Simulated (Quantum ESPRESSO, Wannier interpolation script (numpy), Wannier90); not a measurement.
# GaFe3: anomalous Hall and Nernst conductivities from Wannier functions, part 2 of 2

Aim: the intrinsic anomalous Hall and Nernst conductivities of GaFe3, and how far they are converged.

Quantum ESPRESSO and Wannier90; PBE, plane waves, spinors with spin–orbit coupling; Wannier interpolation.

So far. Step 9 (Sums over the zone): On the meshes from coarse to fine the spin Hall component z:xy at 300 K reads -416, -419 and -423 (hbar/e) S/cm. The last step changes it by about 1 %, so at the Fermi energy the sum has settled for this model.

### Step 9. Sums over the zone (continued)

Sign(Ω) log10(1 + |Ω|/Å²), Ω along z of the filled states over k along [0.0, 1.0, 0.0] and k along [0.0, 0.0, 1.0].

Values, 12 rows by 16 columns, each cell a mean:
```
-0.04  0.02  0.12  0.16  0.30  0.80  1.53  0.96  0.86  1.32  0.85  0.24  0.17  0.01  0.04 -0.06
 0.10  0.22  0.23  0.21  0.31  0.70  0.70  0.23  0.11  0.25  0.53  0.63  0.50  0.23  0.00  0.05
 0.09  0.20  0.18  0.14  0.35  0.28  0.12  0.07  0.07  0.08  0.10  0.13  0.16  0.21  0.55  0.09
 0.32  0.45  0.33  0.34  0.18  0.08  0.07  0.06  0.06  0.07  0.08  0.09  0.12  0.15  0.89  0.18
 1.07  1.22  0.43  0.17  0.07  0.07  0.07  0.07  0.07  0.07  0.07  0.08  0.09  0.11  1.04  1.09
 1.12  0.81  0.02  0.07  0.06  0.07  0.07  0.07  0.07  0.07  0.07  0.06  0.07  0.09  0.39  0.94
 0.94  0.39  0.09  0.07  0.06  0.07  0.07  0.07  0.07  0.07  0.07  0.06  0.07  0.02  0.81  1.12
 1.09  1.04  0.11  0.09  0.08  0.07  0.07  0.07  0.07  0.07  0.07  0.07  0.17  0.43  1.22  1.07
 0.18  0.89  0.15  0.12  0.09  0.08  0.07  0.06  0.06  0.07  0.08  0.18  0.34  0.33  0.45  0.32
 0.09  0.55  0.21  0.16  0.13  0.10  0.08  0.07  0.07  0.12  0.28  0.35  0.14  0.18  0.20  0.09
 0.05  0.00  0.23  0.50  0.63  0.53  0.25  0.11  0.23  0.70  0.70  0.31  0.21  0.23  0.22  0.10
-0.06  0.04  0.01  0.17  0.24  0.85  1.32  0.86  0.96  1.53  0.80  0.30  0.16  0.12  0.02 -0.04
```
Columns: k along [0.0, 1.0, 0.0] from -0.5 to 0.5; rows upwards: k along [0.0, 0.0, 1.0] from -0.5 to 0.5.

Touching points found near the Fermi energy:

| k1 | k2 | k3 | lower band of the model | E - EF (eV) | Chern number (0: line or unresolved) |
| --- | --- | --- | --- | --- | --- |
| 0.3032 | 0.3096 | -0.3871 | 27 | -0.117 | 0 |
| 0.0112 | 0.3177 | 0.3289 | 26 | 0.1 | 0 |
| 0.3177 | 0.0112 | 0.3289 | 26 | 0.1 | 0 |
| 0.4123 | 0.4123 | 0 | 27 | -0.007 | 0 |
| 0.413 | 0.0021 | 0.4151 | 29 | -0.007 | 0 |
| 0.0021 | 0.413 | 0.4151 | 29 | -0.007 | 0 |
| 0.1219 | 0.4048 | -0.4733 | 26 | -0.162 | 0 |
| 0.4048 | 0.1219 | -0.4733 | 26 | -0.162 | 0 |
| 0.4821 | 0.049 | -0.4688 | 29 | -0.056 | 0 |
| 0.049 | 0.4822 | -0.4688 | 29 | -0.056 | 0 |
| -0.3756 | 0.1419 | -0.4024 | 28 | -0.16 | 0 |
| 0.1419 | -0.3756 | -0.4024 | 28 | -0.16 | 0 |
| -0.1572 | 0.4375 | 0 | 27 | -0.037 | 0 |
| 0.4375 | -0.1572 | 0 | 27 | -0.037 | 0 |
| 0.431 | 0.431 | 0.0335 | 29 | -0.008 | 0 |
| 0.4001 | -0.0657 | 0.3344 | 26 | -0.077 | 0 |
| -0.0657 | 0.4001 | 0.3344 | 26 | -0.077 | 0 |
| -0.2368 | -0.4405 | 0 | 27 | -0.015 | 0 |
| -0.4405 | -0.2368 | 0 | 27 | -0.015 | 0 |
| -0.086 | 0.403 | 0.3542 | 29 | -0.04 | 0 |
| 0.403 | -0.086 | 0.3542 | 29 | -0.04 | 0 |
| -0.3998 | 0.1001 | -0.2996 | 29 | 0.097 | 0 |
| 0.1001 | -0.3998 | -0.2996 | 29 | 0.097 | 0 |
| 0.4402 | 0.086 | 0.489 | 29 | -0.04 | 0 |
| 0.086 | 0.4402 | 0.489 | 29 | -0.04 | 0 |
| -0.2878 | -0.2878 | 0.4114 | 26 | -0.135 | 0 |
| 0.026 | 0.4372 | 0.4161 | 29 | -0.012 | 0 |
| 0.4372 | 0.026 | 0.4161 | 29 | -0.012 | 0 |
| 0.3461 | 0.4427 | -0.0966 | 29 | -0.092 | 0 |
| 0.4427 | 0.3461 | -0.0966 | 29 | -0.092 | 0 |
| 0.3105 | 0.3023 | -0.3871 | 27 | -0.117 | 0 |
| 0.4303 | -0.1052 | 0.3251 | 27 | -0.165 | 0 |
| -0.1052 | 0.4303 | 0.3251 | 27 | -0.165 | 0 |
| 0.2368 | 0.2368 | -0.2037 | 27 | -0.015 | 0 |
| -0.393 | 0.0192 | -0.4145 | 29 | -0.011 | 0 |
| 0.0192 | -0.393 | -0.4145 | 29 | -0.011 | 0 |
| -0.1572 | -0.1572 | 0.4053 | 27 | -0.037 | 0 |
| -0.4375 | 0.1572 | 0 | 27 | -0.037 | 0 |
| 0.1572 | -0.4375 | 0 | 27 | -0.037 | 0 |
| 0.4375 | 0.4375 | -0.4053 | 27 | -0.037 | 0 |

### Step 10. Spin Hall conductivity by postw90

postw90 gives one component by its own formula, as a check of size and sign.

Contents of w.win:

```
(the same file with)
berry = true
berry_task = shc
shc_method = qiao
berry_kmesh = 12 12 12
shc_alpha = 1
shc_beta = 2
shc_gamma = 3
kubo_adpt_smr = false
kubo_smr_fixed_en_width = 0.05
fermi_energy_min = 16.6816
fermi_energy_max = 18.6816
fermi_energy_step = 0.1
```

The run is started by

```sh
> OMP_NUM_THREADS=1 mpirun -n 4 postw90.x w > shc.out
```

T = 0 K, mesh [12, 12, 12]. Spin Hall conductivity, z:xy against shift of the Fermi energy, zero at the Fermi energy typed for the model:

| shift of the Fermi energy (eV) | spin Hall conductivity, z:xy ((hbar/e) S/cm) |
| --- | --- |
| -1.000 | 224 |
| -0.900 | 285 |
| -0.800 | -754 |
| -0.700 | 493 |
| -0.600 | 174 |
| -0.500 | -39.6 |
| -0.400 | -127 |
| -0.300 | -145 |
| -0.200 | -81.1 |
| -0.100 | -162 |
| 0.000 | -484 |
| 0.100 | -8.2 |
| 0.200 | 226 |
| 0.300 | -10.5 |
| 0.400 | 6.1 |
| 0.500 | 18 |
| 0.600 | 63.5 |
| 0.700 | 42.4 |
| 0.800 | 204 |
| 0.900 | 15.7 |
| 1.000 | 20.5 |

The scan is centred on the Fermi energy typed for the model. At zero temperature and on this coarse mesh it is a rough check: at zero shift it gives -484, and the dense sum at 300 K gave -423 for this component, at a Fermi energy moved by -35 meV. The two also damp close pairs of states differently (0.05 and 0.02 eV), which matters where spin–orbit splittings are that small.

### Step 11. Size in conductance quanta

The volume an atom is 12.09 Å³, and its cube root, d = 2.30 Å, serves as a length scale. One conductance quantum over that length gives (e²/h)/d = 3.874×10⁻⁵ S / 2.30×10⁻⁸ cm = 1684 S/cm. The computed -1125 S/cm is -0.67 of that. For a sample with a resistivity of 50 μΩ cm (σ = 2×10⁴ S/cm, a value assumed for the example) the Hall angle would be -1125/20000 = -5.6 %.

### Step 12. Summary of results

- state: ferromagnetic
- anomalous Hall conductivity at 300 K (yz, zx, xy): 0, 0, -1125 S/cm
- anomalous Nernst conductivity at 300 K: 0, 0, 1.5 A/(m K), in doubt
- spin Hall conductivity z:xy (spin:current,field) at 300 K: -423 (hbar/e) S/cm
- Wannier functions: 62, miss along the path 11 meV r.m.s. near the Fermi energy

What this shows: At 300 K the intrinsic Hall conductivity along the spin axis is -1125 S/cm. The spin Hall conductivity z:xy is -423 (hbar/e) S/cm, a sizeable value. In doubt: the Nernst value (not converged in the mesh; not checked against a second model). A shift of the Fermi energy by ±0.1 eV moves the largest component between -1125 and -510 S/cm, so doping, disorder or another functional can change it much. The curvature is concentrated in small spots (up to 289 Å² on the map), which is why the sums need dense meshes. In the results only the spin Hall component with the spin along the moments is given; where spin–orbit splittings are small, it also hangs on the damping of close pairs (0.02 eV here). Only the intrinsic part is computed; wherever there are carriers, scattering adds side-jump and skew parts of either sign. The typed magnetic state was kept.

Computed beside measured (sizes) at 200 K:

| run | computed (A/(m K)) | measured | ratio |
| --- | --- | --- | --- |
| PBE | 1.08 | 5.2 | 0.21 |

Verdict: The last run gives 0.21 of the measured value, a clear miss. The computed Nernst values are in doubt, as told above, and sizes hide their signs. Measured values hold side-jump and skew-scattering parts, disorder and temperature, and differ between samples; the intrinsic part is sensitive to where the functional puts states near the Fermi energy.

[Logs and program files are shortened in this print: banners, set-up blocks, solver, clock and traceback lines can be left out without a mark of their own.]

[Logs are printed without paths, hosts, clocks, repeated set-up lines and the standing remarks that a program may print on its own settings, such as how far it seeks lower states.]

[Hosts, paths, dates, database ids (printed as entryN), source tags and the programs' standing remarks are cut or masked in the printed files.]

[Where a cell is said to come from a database of computed structures, the database is the Materials Project.]

[Lattice constants of own cells that a recipe calls measured were typed without a cited source.]

[This study's Quantum ESPRESSO runs used version 7.5.]
